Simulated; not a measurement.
# Bands by layer and vacuum level of the (110) face of bcc Ta (6-atom slab)

Aim: the bands that angle-resolved photoemission would see on the (110) face of bcc Ta (6-atom slab), and the vacuum level. Spin–orbit coupling is left out of the bands unless a step names it.

Program: an electronic-structure code. Level of theory: DFT, PBEsol, plane-wave PAW, default files, scalar-relativistic. Results are calculated unless marked as measured.

### Step 1. Starting point

The cell holds 6 atoms: 6 Ta. Its edges and angles: a = 2.860 Å, b = 4.671 Å, c = 24.676 Å, α = 90.0°, β = 90.0°, γ = 144.7°. It derives from Ta. How the cell was made: stoichiometric; both faces alike. Regions: L1, 1 atom (1 Ta); L2, 1 atom (1 Ta); L3, 1 atom (1 Ta); mid, 1 atom (1 Ta); rest, 2 atoms (2 Ta). Vacuum lies along c.

### Step 2. Bands by layer

This is the main run. States are solved along the surface zone's path and weighed by where they lie along the normal, since photoemission sees the top layers.

input.yaml reads:

```yaml
crystal:
  lattice:
    - [2.8601008575, 0.0, 0.0]
    - [-3.81346781, 2.6965289483, 0.0]
    - [0.0, 0.0, 24.6763128564]
  atoms:
    - { symbol: Ta, position: [1.0, 1.0, 0.7299215458] }
    - { symbol: Ta, position: [1.0, 0.5, 0.6405974696] }
    - { symbol: Ta, position: [1.0, 1.0, 0.547317899] }
    - { symbol: Ta, position: [1.0, 0.5, 0.452682101] }
    - { symbol: Ta, position: [1.0, 1.0, 0.3594025304] }
    - { symbol: Ta, position: [1.0, 0.5, 0.2700784542] }
kpoints:
  mp_grid: { grid: [22, 22, 1] }
scf:
  occupations: { method: fermi_dirac, width: 0.05 }
  n_extra_bands: 8
hamiltonian:
  xc: pbesol
  pseudopotentials: { kind: paw }
output:
  forces: true
  write_potential: true
  volumetric_format: []
  dos:
    projected: true
    de: 0.05
    e_range: [-30, 12]
    method: { smearing: { sigma: 0.15, scheme: gaussian } }
  eigenstates:
    kpoints:
      - [0.5, 0.0, 0.0]
      - [0.45833333, 0.0, 0.0]
      - [0.41666667, 0.0, 0.0]
      - [0.375, 0.0, 0.0]
      - [0.33333333, 0.0, 0.0]
      - [0.29166667, 0.0, 0.0]
      # [... 32 more points ...]
      - [0.05, 0.05, 0.0]
      - [0.025, 0.025, 0.0]
    e_range: [-8.0, 4.0]
    unfold:
      supercell_matrix: [[1, 0, 0], [0, 1, 0], [0, 0, 1]]
      layers:
        axis: 3
        edges: [0.10798, 0.406042, 0.406142, 0.593858, 0.593958, 0.89202]
```

Launch:

```sh
> dft run input.yaml --threads 4 --pin off --max-ram 8192MiB --backend cpu --events-out ev --progress --plain --runs-dir out
```

Numbers of over 12 decimals in the logs are rounded to 6 here.

Log:

```text
scf.n_extra_bands = 8 over 39 filled bands (N_el = 78.0): the run solves 47 bands
Engine: dft, x86_64-unknown-linux-gnu
Pseudopotentials: kind: paw
Pseudopotential: Ta, paw, valence charge 13, recommended cutoff 420 eV (normal), Ta.paw
Functional definition: PBEsol
  exchange = pbesol_x
  correlation = pbesol_c
Crystal: 6 atoms, lattice volume = 190.312 Å³
Basis set: ecut = 420 eV, 3733 PW (Γ), exchange–correlation on 40×64×360 points (8 copies of the dense FFT grid, shifted against one another)
Bands: 47, of which v1, the nominal top of the filled ones, is band 39 counted from 1 (38 counted from 0)
Symmetry: 8 space group operations
Space group: Cmme (ITA 67), of the structure as read, at distance tolerance 5.8e-5 Å
k-points: 133 of 484
Non-local potential: Ta, projectors of the file, l = 0: 3, l = 1: 2, l = 2: 2, l = 3: 1
PAW form: soft (Blöchl's): semilocal exchange-correlation on the pseudo side does not see the compensation charge
PAW frozen core: Ta, regenerated for the run's functional, and the local potential with it (the file was generated under x = pbe(κ = 0.804, μ = 0.219515), c = pbe(β = 0.066725))
PAW one-centre angular grid: Ta, 590 points (default); XC on 64 Gauss nodes
Initial density: superposition of atomic densities (neutral atoms: chi_scale 0, normalization atom), corrected by the library's trained network
Initial wavefunctions: pseudopotential atomic-orbital guess
Functional: x = pbesol(κ = 0.804, μ = 0.123457), c = pbesol(β = 0.046)
SCF iter   1: F=—  HF=-58836.655029 eV  |F-HF|=—  |Δ(HF+E_count)|=         —  Δρ=1.05e-2  dr2=9.10e0  ethr=1.77e-3  ⟨swp⟩=8.5  Hψ=29267  notcnv=0  defer=19
preconditioner: auto → LDOS  [metal: Δε(μ)=0.002 eV  Ē_g=3.997 eV  σ=0.050 eV  W_gap=0.01  n_scr=30 (ndim 8)  ℏωp=14.7 eV  f_vac=0.380  D(μ)=7.55/eV (n_scr^D=64)  β→1.0]
SCF iter   2: F=—  HF=-58836.505507 eV  |F-HF|=—  |Δ(HF+E_count)|=   1.50e-1  Δρ=2.35e-3  dr2=4.10e-2  ethr=1.77e-3  ⟨swp⟩=3.2  Hψ=8178  notcnv=0  defer=90
SCF iter   3: F=—  HF=-58836.505391 eV  |F-HF|=—  |Δ(HF+E_count)|=   1.16e-4  Δρ=9.69e-4  dr2=9.12e-3  ethr=5.26e-5  ⟨swp⟩=2.8  Hψ=11394  notcnv=0  defer=122
SCF iter   4: F=—  HF=-58836.504684 eV  |F-HF|=—  |Δ(HF+E_count)|=   7.07e-4  Δρ=2.49e-4  dr2=4.79e-4  ethr=1.17e-5  ⟨swp⟩=2.0  Hψ=10127  notcnv=0  defer=122
SCF iter   5: F=—  HF=-58836.504622 eV  |F-HF|=—  |Δ(HF+E_count)|=   6.24e-5  Δρ=5.54e-5  dr2=1.14e-5  ethr=6.14e-7  ⟨swp⟩=3.0  Hψ=11299  notcnv=0  defer=122
SCF iter   6: F=—  HF=-58836.504459 eV  |F-HF|=—  |Δ(HF+E_count)|=   1.62e-4  Δρ=1.87e-5  dr2=1.32e-6  ethr=1.46e-8  ⟨swp⟩=2.5  Hψ=10897  notcnv=0  defer=121
SCF iter   7: F=—  HF=-58836.504460 eV  |F-HF|=—  |Δ(HF+E_count)|=   6.21e-7  Δρ=5.89e-6  dr2=1.52e-7  ethr=1.69e-9  ⟨swp⟩=2.8  Hψ=11267  notcnv=0  defer=121
SCF iter   8: F=-58836.504460 eV  HF=-58836.504460 eV  |F-HF|=2.17e-8  |Δ(HF+E_count)|=   3.93e-8  Δρ=1.66e-6  dr2=3.09e-8  ethr=1.28e-10  ⟨swp⟩=21.0  Hψ=55196  notcnv=0
SCF 1 converged in 8 iterations: F = -58836.504460 eV  dr2 = 3.09e-8
  greatest PAW one-centre occupation: 1.000 electrons in one spin orbital (limit 2), on the Ta atom at site 4 (counted from 0), in its partial waves of l = 0
NSCF: frozen V_eff on 40 k-points
WARN: The output density's exchange-correlation potential varies sharply where the density is thin. Do not read a vacuum level from v_tot or v_xc, or from such a field of the output density. On a cell that repeats whose density bears no net charge and no dipole along the vacuum's axis use v_es (v_loc + v_h of the components); under efield.dipole_correction with no amplitude use v_es + v_field, which holds any externa [...]
SCF converged after 8 iterations
Free energy (F): -58836.504460 eV
Harris-Foulkes:  -58836.504460 eV  (|F-HF|=2.17e-8)
Internal energy: -58836.441248 eV  (E = F + TS)
E sigma→0 (E₀):  -58836.472854 eV
Entropy (-TS):   -0.063212 eV (-10.535 meV/atom)
Fermi energy:    8.579395 eV
--- Per-component energies (eV) ---
  E_band       = -1409.741999
  E_kinetic    = 2194.283994
  E_local      = -62569.665436  (includes V_loc(G=0)·N_el)
  E_nonlocal   = 107.039446
  E_hartree    = 30384.284567
  E_xc         = -1298.973886
  E_vxc        = -1219.053117  (∫ρ·V_xc dr)
  E_paw        = -49635.367833  (= ΣΔE_a)
  E_vpaw       = -690.937008  (= ΣTr[D̂ρ^β])
  E_aug_tail   = 0.000864  (compensation charges beyond the density's cutoff)
  E_ewald      = 21980.675156
  E_core_change = 1.281879  (= ΣΔE_core)
  E_smearing   = -0.063212  (= −TS)
  E_closure    = -0.000000  (closes the sum)
  Σ components = -58836.504460   (vs F -58836.504460, Δ=0.00e0)
--- Forces (eV/Å), atoms counted from 1 ---
  atom   1  Ta     0.00000000     0.00000000    -0.00998234
  atom   2  Ta     0.00000000    -0.00000000     0.00835698
  atom   3  Ta     0.00000000     0.00000000    -0.16445960
  atom   4  Ta     0.00000000    -0.00000000     0.16445960
  atom   5  Ta     0.00000000     0.00000000    -0.00835698
  atom   6  Ta     0.00000000    -0.00000000     0.00998234
  max |Σ_I F_I| component: 2.95e-17 eV/Å
--- Band table (eV; the first three rows and the last of 133) ---
  k-point 0: bands = [... 35 lower, 8.2033, 8.8080, 8.8123, 9.0033, 9.2100, 9.2794, 9.2818, 9.6495, ... 4 higher]
  k-point 1: bands = [... 35 lower, 8.2055, 8.7271, 8.8076, 8.9477, 9.1919, 9.2838, 9.2928, 9.5770, ... 4 higher]
  k-point 2: bands = [... 35 lower, 8.2037, 8.5295, 8.7265, 8.8692, 9.0683, 9.2225, 9.3968, 9.4985, ... 4 higher]
  k-point 132: bands = [... 35 lower, 7.5996, 8.8558, 8.9066, 10.3935, 10.5233, 10.6334, 10.7424, 10.8870, ... 4 higher]
```

Elapsed: 27 s, on 4 threads of Intel Xeon at 2.80GHz (Skylake/Cascade Lake), shared host; peak memory 1.1 GiB; 1.7 min of CPU time.

Numbers from this step:

```yaml
free_energy: -58836.5045 eV
energy_at_zero_smearing: -58836.4729 eV
smearing_term_ts: 0.06321 eV
fermi_energy: 8.579 eV
symmetry_operations: 8
zero_of_energy: Fermi level
share_of_occupied_states_in_no_projected_shell: 0.0163 of the occupied states in the window
dos_at_the_fermi_level: 7.668 states/eV/cell
work_function_upper_face: 4.807 eV
work_function_lower_face: 4.807 eV
```

A(k,E), total over k along the path and E. Zero: Fermi level.

Ten even steps from '0' (0.0 eV⁻¹) to '9' (12.1 eV⁻¹), each cell a mean:
```
031002122100300221222120222002
011001233001020100100002232001
002110453001200112110002541011
221333445202121222334124445021
011124223552223211222443234632
012553434662124221234644335731
323443211243026422022453112341
233563233347985212456442333359
015542100000000421432111000000
134111000000001112222200000000
135210000011001343431120000110
451102000111221234453100000112
530110000111122101102111001011
200001102113343211000202002113
000010131023210011000010320132
000001011010000000000100110100
000000000110000000000010000100
000001101000000000000011000100
000000010100000000000000111000
000000001100000000000001001000
000000111000000000000000110000
000000010000000000000000110000
```
Columns: k along the path (Å⁻¹) from 0 to 7.16 (not evenly spaced); rows upwards: E (eV) from -7.7 to 1.71.

A(k,E), top over k along the path and E. Zero: Fermi level.

Ten even steps from '_' (0.00 eV⁻¹) to '@' (3.99 eV⁻¹), each cell a mean:
```
__==..____::..::::::____--____--::..::::--..::..--::--____::
__..::____..--====____::__::__..____..____..__------::____..
____==....__======____..::____....::....______::++==..__....
::....==----====++::__::..::..::----==--++..::======++__::..
__......::==::----++==::::::----....::--::--==--::--==++::::
__..::++++--++==++####::__::==::::....--++##++======++%%==..
--::--==----::....::==--..--##--::::__::::==++--....::--==..
..----++**--------====##@@%%++::::::==++++====::----====++@@
__..++++++--..________________++::..++--::__....____________
..::==::....________________..::..::::::::::________________
..--++::..__________....____..::==--==--....::________....__
==**....__::______..::::::::..::--======--..__________::::::
**--__....________........::--..__....__::......____........
::________....__......--====--::::..______::__::____::..::==
________..__::--..__::--::..____..__________....--::__..--::
__________..__....__..__________________________....__..____
______________..__....______________________..________..____
__________....__..____________________________..____________
______________..__..__________________________....__..______
____________..__..____________________________..____..______
____________..::..______________________________::::________
________________________________________________..__________
```
Columns: k along the path (Å⁻¹) from 0 to 7.16 (not evenly spaced); rows upwards: E (eV) from -7.7 to 1.71.

A(k,E), middle over k along the path and E. Zero: Fermi level.

Ten even steps from '0' (0.00 eV⁻¹) to '9' (4.14 eV⁻¹), each cell a mean:
```
011001111000300111212010211001
000101112001010100110002111001
000110463001200111010002651011
320123355202121211112124555021
121123224662223111213443235732
012343322652125221344634224631
223544322342025532032364223331
233574111237985212546531112359
014421100000000111321101000000
235101000000000112121200000000
224210000021001453420020000210
342202000111321234462100000112
430110100100012100103110001000
200001102102244201000202011112
000020131024310121000010320143
000001011010000000000100110100
000000000110000000000000000100
000001101000000000000011010100
000000010000000000000000110000
000000000100000000000001001000
000000101000000000000001000000
000000111000000000000000110000
```
Columns: k along the path (Å⁻¹) from 0 to 7.16 (not evenly spaced); rows upwards: E (eV) from -7.7 to 1.71.

Peaks of A(k,E) at the labelled points: for each region the eleven nearest the zero at most, each over 6 % of that point's highest, and the highest may be left out; weight and spread sum the levels within three half widths or 0.3 eV, so near peaks share levels. Peaks of the spectral function, the first 40 of 122 rows:

| point | weight on | E (eV) | A (1/eV) | weight near the peak | rms spread of levels (eV) |
| --- | --- | --- | --- | --- | --- |
| (½,0) | total | -2.42 | 6.298 | 1 | 0 |
| (½,0) | total | -1.54 | 6.551 | 1 | 0 |
| (½,0) | total | -1.18 | 6.876 | 2 | 0.102 |
| (½,0) | total | -0.98 | 6.835 | 2 | 0.102 |
| (½,0) | total | 0.3 | 10.18 | 2 | 0.025 |
| (½,0) | top | -2.42 | 1.912 | 0.303 | 0 |
| (½,0) | top | -1.54 | 1.791 | 0.271 | 0 |
| (½,0) | top | -1.18 | 2.252 | 0.762 | 0.101 |
| (½,0) | top | -0.98 | 2.953 | 0.762 | 0.101 |
| (½,0) | top | 0.3 | 2.948 | 0.578 | 0.025 |
| (½,0) | middle | -3.08 | 4.66 | 1.083 | 0.089 |
| (½,0) | middle | -2.42 | 2.474 | 0.394 | 0 |
| (½,0) | middle | -1.54 | 2.966 | 0.458 | 0 |
| (½,0) | middle | -1.18 | 2.368 | 0.474 | 0.089 |
| (½,0) | middle | -0.98 | 0.927 | 0.474 | 0.089 |
| (½,0) | middle | 0.3 | 4.284 | 0.843 | 0.025 |
| Γ | total | -1.64 | 6.97 | 2 | 0.07 |
| Γ | total | -1.52 | 7.155 | 2 | 0.07 |
| Γ | total | -0.98 | 6.62 | 1 | 0 |
| Γ | total | -0.48 | 8.834 | 3 | 0.053 |
| Γ | total | -0.38 | 14.01 | 3 | 0.053 |
| Γ | total | 0.24 | 13.17 | 3 | 0.091 |
| Γ | total | 0.42 | 8.056 | 6 | 0.203 |
| Γ | total | 0.7 | 15.49 | 4 | 0.114 |
| Γ | total | 1.08 | 7.355 | 2 | 0.073 |
| Γ | total | 1.22 | 7.341 | 2 | 0.073 |
| Γ | total | 1.62 | 6.419 | 1 | 0 |
| Γ | top | -1.64 | 2.457 | 0.802 | 0.069 |
| Γ | top | -1.52 | 3.199 | 0.802 | 0.069 |
| Γ | top | -0.98 | 1.546 | 0.226 | 0 |
| Γ | top | -0.48 | 3.672 | 1.203 | 0.053 |
| Γ | top | -0.38 | 5.438 | 1.203 | 0.053 |
| Γ | top | 0.24 | 3.945 | 0.925 | 0.092 |
| Γ | top | 0.42 | 2.62 | 1.727 | 0.202 |
| Γ | top | 0.7 | 4.327 | 1.136 | 0.12 |
| Γ | top | 1.08 | 3.266 | 0.902 | 0.073 |
| Γ | top | 1.22 | 3.232 | 0.902 | 0.073 |
| Γ | top | 1.62 | 2.31 | 0.359 | 0 |
| Γ | middle | -1.66 | 2.101 | 0.397 | 0.054 |
| Γ | middle | -0.98 | 3.527 | 0.548 | 0 |

The DOS has structure finer than the step of the table below, so its rows give means over 0.5 eV, whole bins alone (the curve runs from -9.57 to 1.43 eV). Peaks (eV: height): total -2.98: 6.59, -1.38: 11.5, -0.47: 10.7; Ta 5d -2.98: 5.57, -1.38: 11.0, -0.47: 9.11; Ta 6s -5.78: 0.808, -4.17: 1.45, -0.47: 1.06; Ta 6p* -2.98: 0.149, -1.38: 0.296, -0.38: 0.542.

* holds the states left over by the projection beside any projected weight of its own. The DOS by E, zero at the Fermi level; means over each step; values in states/eV/cell:

| E (eV) | total | Ta 5d | Ta 6s | Ta 6p* |
| --- | --- | --- | --- | --- |
| -8.5 | 0 | 0 | 0 | 0 |
| -8.0 | 0.0230 | 3.5e-5 | 0.0228 | 1.7e-4 |
| -7.5 | 0.196 | 8.5e-4 | 0.193 | 0.00241 |
| -7.0 | 0.392 | 0.00635 | 0.378 | 0.00828 |
| -6.5 | 0.480 | 0.0171 | 0.449 | 0.0136 |
| -6.0 | 0.698 | 0.0519 | 0.623 | 0.0228 |
| -5.5 | 0.858 | 0.107 | 0.721 | 0.0306 |
| -5.0 | 1.23 | 0.278 | 0.914 | 0.0425 |
| -4.5 | 2.45 | 1.15 | 1.24 | 0.0611 |
| -4.0 | 3.85 | 2.42 | 1.35 | 0.0815 |
| -3.5 | 4.75 | 3.57 | 1.08 | 0.0983 |
| -3.0 | 6.18 | 5.17 | 0.872 | 0.137 |
| -2.5 | 3.68 | 3.25 | 0.341 | 0.0915 |
| -2.0 | 3.26 | 3.04 | 0.136 | 0.0862 |
| -1.5 | 9.91 | 9.48 | 0.183 | 0.248 |
| -1.0 | 8.17 | 7.59 | 0.331 | 0.248 |
| -0.5 | 9.76 | 8.39 | 0.901 | 0.472 |
| 0.0 | 7.75 | 6.55 | 0.695 | 0.508 |
| 0.5 | 4.99 | 4.11 | 0.408 | 0.473 |
| 1.0 | 3.16 | 2.52 | 0.250 | 0.394 |

Sums over each group's atoms; a table of it gives point samples, which can step over narrow peaks. The DOS of the group by E, zero at the Fermi level; 7 of 10 lines; values in states/eV:

| E (eV) | other layers: Ta 5d | layer 1: Ta 5d | layer 3: Ta 5d | middle: Ta 5d | layer 2: Ta 5d | other layers: Ta 6s | layer 1: Ta 6s |
| --- | --- | --- | --- | --- | --- | --- | --- |
| -8.5 | 0 | 0 | 0 | 0 | 0 | 0 | 0 |
| -8.0 | 6.9e-6 | 4.2e-6 | 0 | 0 | 2.7e-6 | 0.00287 | 7.3e-4 |
| -7.5 | 3.0e-4 | 1.9e-4 | 6.1e-5 | 6.1e-5 | 1.0e-4 | 0.0507 | 0.0129 |
| -7.0 | 0.00226 | 0.00126 | 8.6e-4 | 8.6e-4 | 0.00100 | 0.129 | 0.0431 |
| -6.5 | 0.00459 | 0.00252 | 0.00299 | 0.00299 | 0.00207 | 0.145 | 0.0491 |
| -6.0 | 0.0154 | 0.00914 | 0.00967 | 0.00967 | 0.00624 | 0.202 | 0.0920 |
| -5.5 | 0.0286 | 0.0140 | 0.0180 | 0.0180 | 0.0146 | 0.214 | 0.103 |
| -5.0 | 0.0851 | 0.0421 | 0.0481 | 0.0481 | 0.0430 | 0.298 | 0.153 |
| -4.5 | 0.326 | 0.121 | 0.205 | 0.205 | 0.206 | 0.408 | 0.196 |
| -4.0 | 0.778 | 0.284 | 0.402 | 0.402 | 0.494 | 0.450 | 0.223 |
| -3.5 | 1.19 | 0.456 | 0.534 | 0.534 | 0.731 | 0.359 | 0.202 |
| -3.0 | 1.83 | 0.763 | 0.869 | 0.869 | 1.07 | 0.300 | 0.186 |
| -2.5 | 1.01 | 0.475 | 0.561 | 0.561 | 0.537 | 0.108 | 0.0762 |
| -2.0 | 0.984 | 0.525 | 0.369 | 0.369 | 0.458 | 0.0533 | 0.0424 |
| -1.5 | 3.39 | 1.48 | 1.79 | 1.79 | 1.91 | 0.0724 | 0.0456 |
| -1.0 | 2.34 | 1.32 | 1.28 | 1.28 | 1.02 | 0.117 | 0.0807 |
| -0.5 | 2.94 | 1.85 | 1.47 | 1.47 | 1.09 | 0.367 | 0.249 |
| 0.0 | 2.13 | 1.21 | 1.12 | 1.12 | 0.923 | 0.253 | 0.172 |
| 0.5 | 1.44 | 0.898 | 0.542 | 0.542 | 0.541 | 0.154 | 0.115 |
| 1.0 | 0.930 | 0.593 | 0.290 | 0.290 | 0.337 | 0.0942 | 0.0725 |

This run's widths, added to any smearing of the DOS itself: Gaussian 0.3 eV, Lorentzian 0.2 eV plus 0.05 an eV of depth. Table of intensity by binding energy, zero at the Fermi level; values in % of the maximum within 13 eV:

| binding energy (eV) | 21.2 eV | 100 eV | 1486.7 eV | 5414.7 eV |
| --- | --- | --- | --- | --- |
| -1.0 | 2.67 | 2.73 | 2.70 | 2.76 |
| -0.5 | 6.13 | 6.26 | 6.19 | 6.33 |
| 0.0 | 43.7 | 44.7 | 44.2 | 45.2 |
| 0.5 | 90.3 | 92.9 | 90.9 | 92.7 |
| 1.0 | 87.7 | 88.7 | 87.7 | 88.2 |
| 1.5 | 94.2 | 94.1 | 94.2 | 94.2 |
| 2.0 | 45.1 | 45.7 | 45.2 | 45.5 |
| 2.5 | 41.3 | 41.7 | 42.0 | 43.0 |
| 3.0 | 51.5 | 52.4 | 53.0 | 55.2 |
| 3.5 | 39.8 | 41.0 | 41.8 | 44.7 |
| 4.0 | 27.0 | 28.4 | 29.5 | 33.0 |
| 4.5 | 14.7 | 16.1 | 17.0 | 20.4 |
| 5.0 | 6.22 | 7.56 | 8.04 | 10.8 |
| 5.5 | 3.18 | 4.29 | 4.65 | 6.87 |
| 6.0 | 1.89 | 2.82 | 3.10 | 4.93 |
| 6.5 | 1.19 | 1.90 | 2.12 | 3.53 |
| 7.0 | 0.814 | 1.35 | 1.52 | 2.60 |
| 7.5 | 0.592 | 0.906 | 1.02 | 1.66 |
| 8.0 | 0.459 | 0.593 | 0.641 | 0.917 |
| 8.5 | 0.373 | 0.434 | 0.456 | 0.581 |
| 9.0 | 0.312 | 0.350 | 0.363 | 0.441 |
| 9.5 | 0.266 | 0.293 | 0.302 | 0.357 |

Maxima picked by a test of local sharpness, so broad peaks and shoulders can be missing; peaks within 0.45 eV of a curve's cut are left out. Valence peaks, by row:

| photon energy (eV) | binding energy (eV) | height (% of the maximum within 13 eV) | main shell | its share (%) |
| --- | --- | --- | --- | --- |
| 21.2 | 3 | 51.73 | Ta 5d | 99.79 |
| 21.2 | 1.35 | 100 | Ta 5d | 99.86 |
| 21.2 | 0.55 | 90.62 | Ta 5d | 99.73 |
| 100 | 3 | 52.59 | Ta 5d | 97.16 |
| 100 | 1.35 | 100 | Ta 5d | 99.37 |
| 100 | 0.55 | 93.26 | Ta 5d | 98.26 |
| 1487 | 3 | 53.23 | Ta 5d | 96.54 |
| 1487 | 1.35 | 100 | Ta 5d | 99.24 |
| 1487 | 0.5 | 91.27 | Ta 5d | 97.79 |
| 5415 | 3 | 55.37 | Ta 5d | 91.87 |
| 5415 | 1.35 | 100 | Ta 5d | 98.19 |
| 5415 | 0.5 | 93.05 | Ta 5d | 94.78 |

The planar mean, electrostatic potential oscillates, so the rows of the table below give means over windows of 2.26 Å about each position, cut where the curve ends. Its maxima inside the range that stand out by 2 % of the span (Å: eV): 7.8: -2.50, 10.0: -1.53, 12.3: -1.21, 14.7: -1.53, 16.9: -2.50. Its minima: 6.7: -19.6, 8.9: -19.5, 11.1: -19.3, 13.6: -19.3, 15.8: -19.5, 18.0: -19.6.

From the Fermi level. The planar mean, electrostatic potential by z; means over each step:

| z (Å) | planar mean, electrostatic potential (eV) |
| --- | --- |
| 1.13 | 4.81 |
| 3.39 | 4.72 |
| 5.65 | -4.93 |
| 7.91 | -11.0 |
| 10.17 | -9.97 |
| 12.43 | -9.63 |
| 14.69 | -9.97 |
| 16.95 | -11.0 |
| 19.21 | -3.00 |
| 21.47 | 4.75 |
| 23.73 | 4.81 |

[end of part 1 of 2]

[Logs are printed without paths, hosts, clocks, repeated set-up lines and the standing remarks that a program may print on its own settings, such as how far it seeks lower states.]

[Hosts, paths, dates, database ids (printed as entryN), source tags and the programs' standing remarks are cut or masked in the printed files.]

[Maps of the electrostatic potential energy from the program leave out the sawtooth potential of an applied field or a dipole correction, so their vacuum need not be flat; work functions include it.]
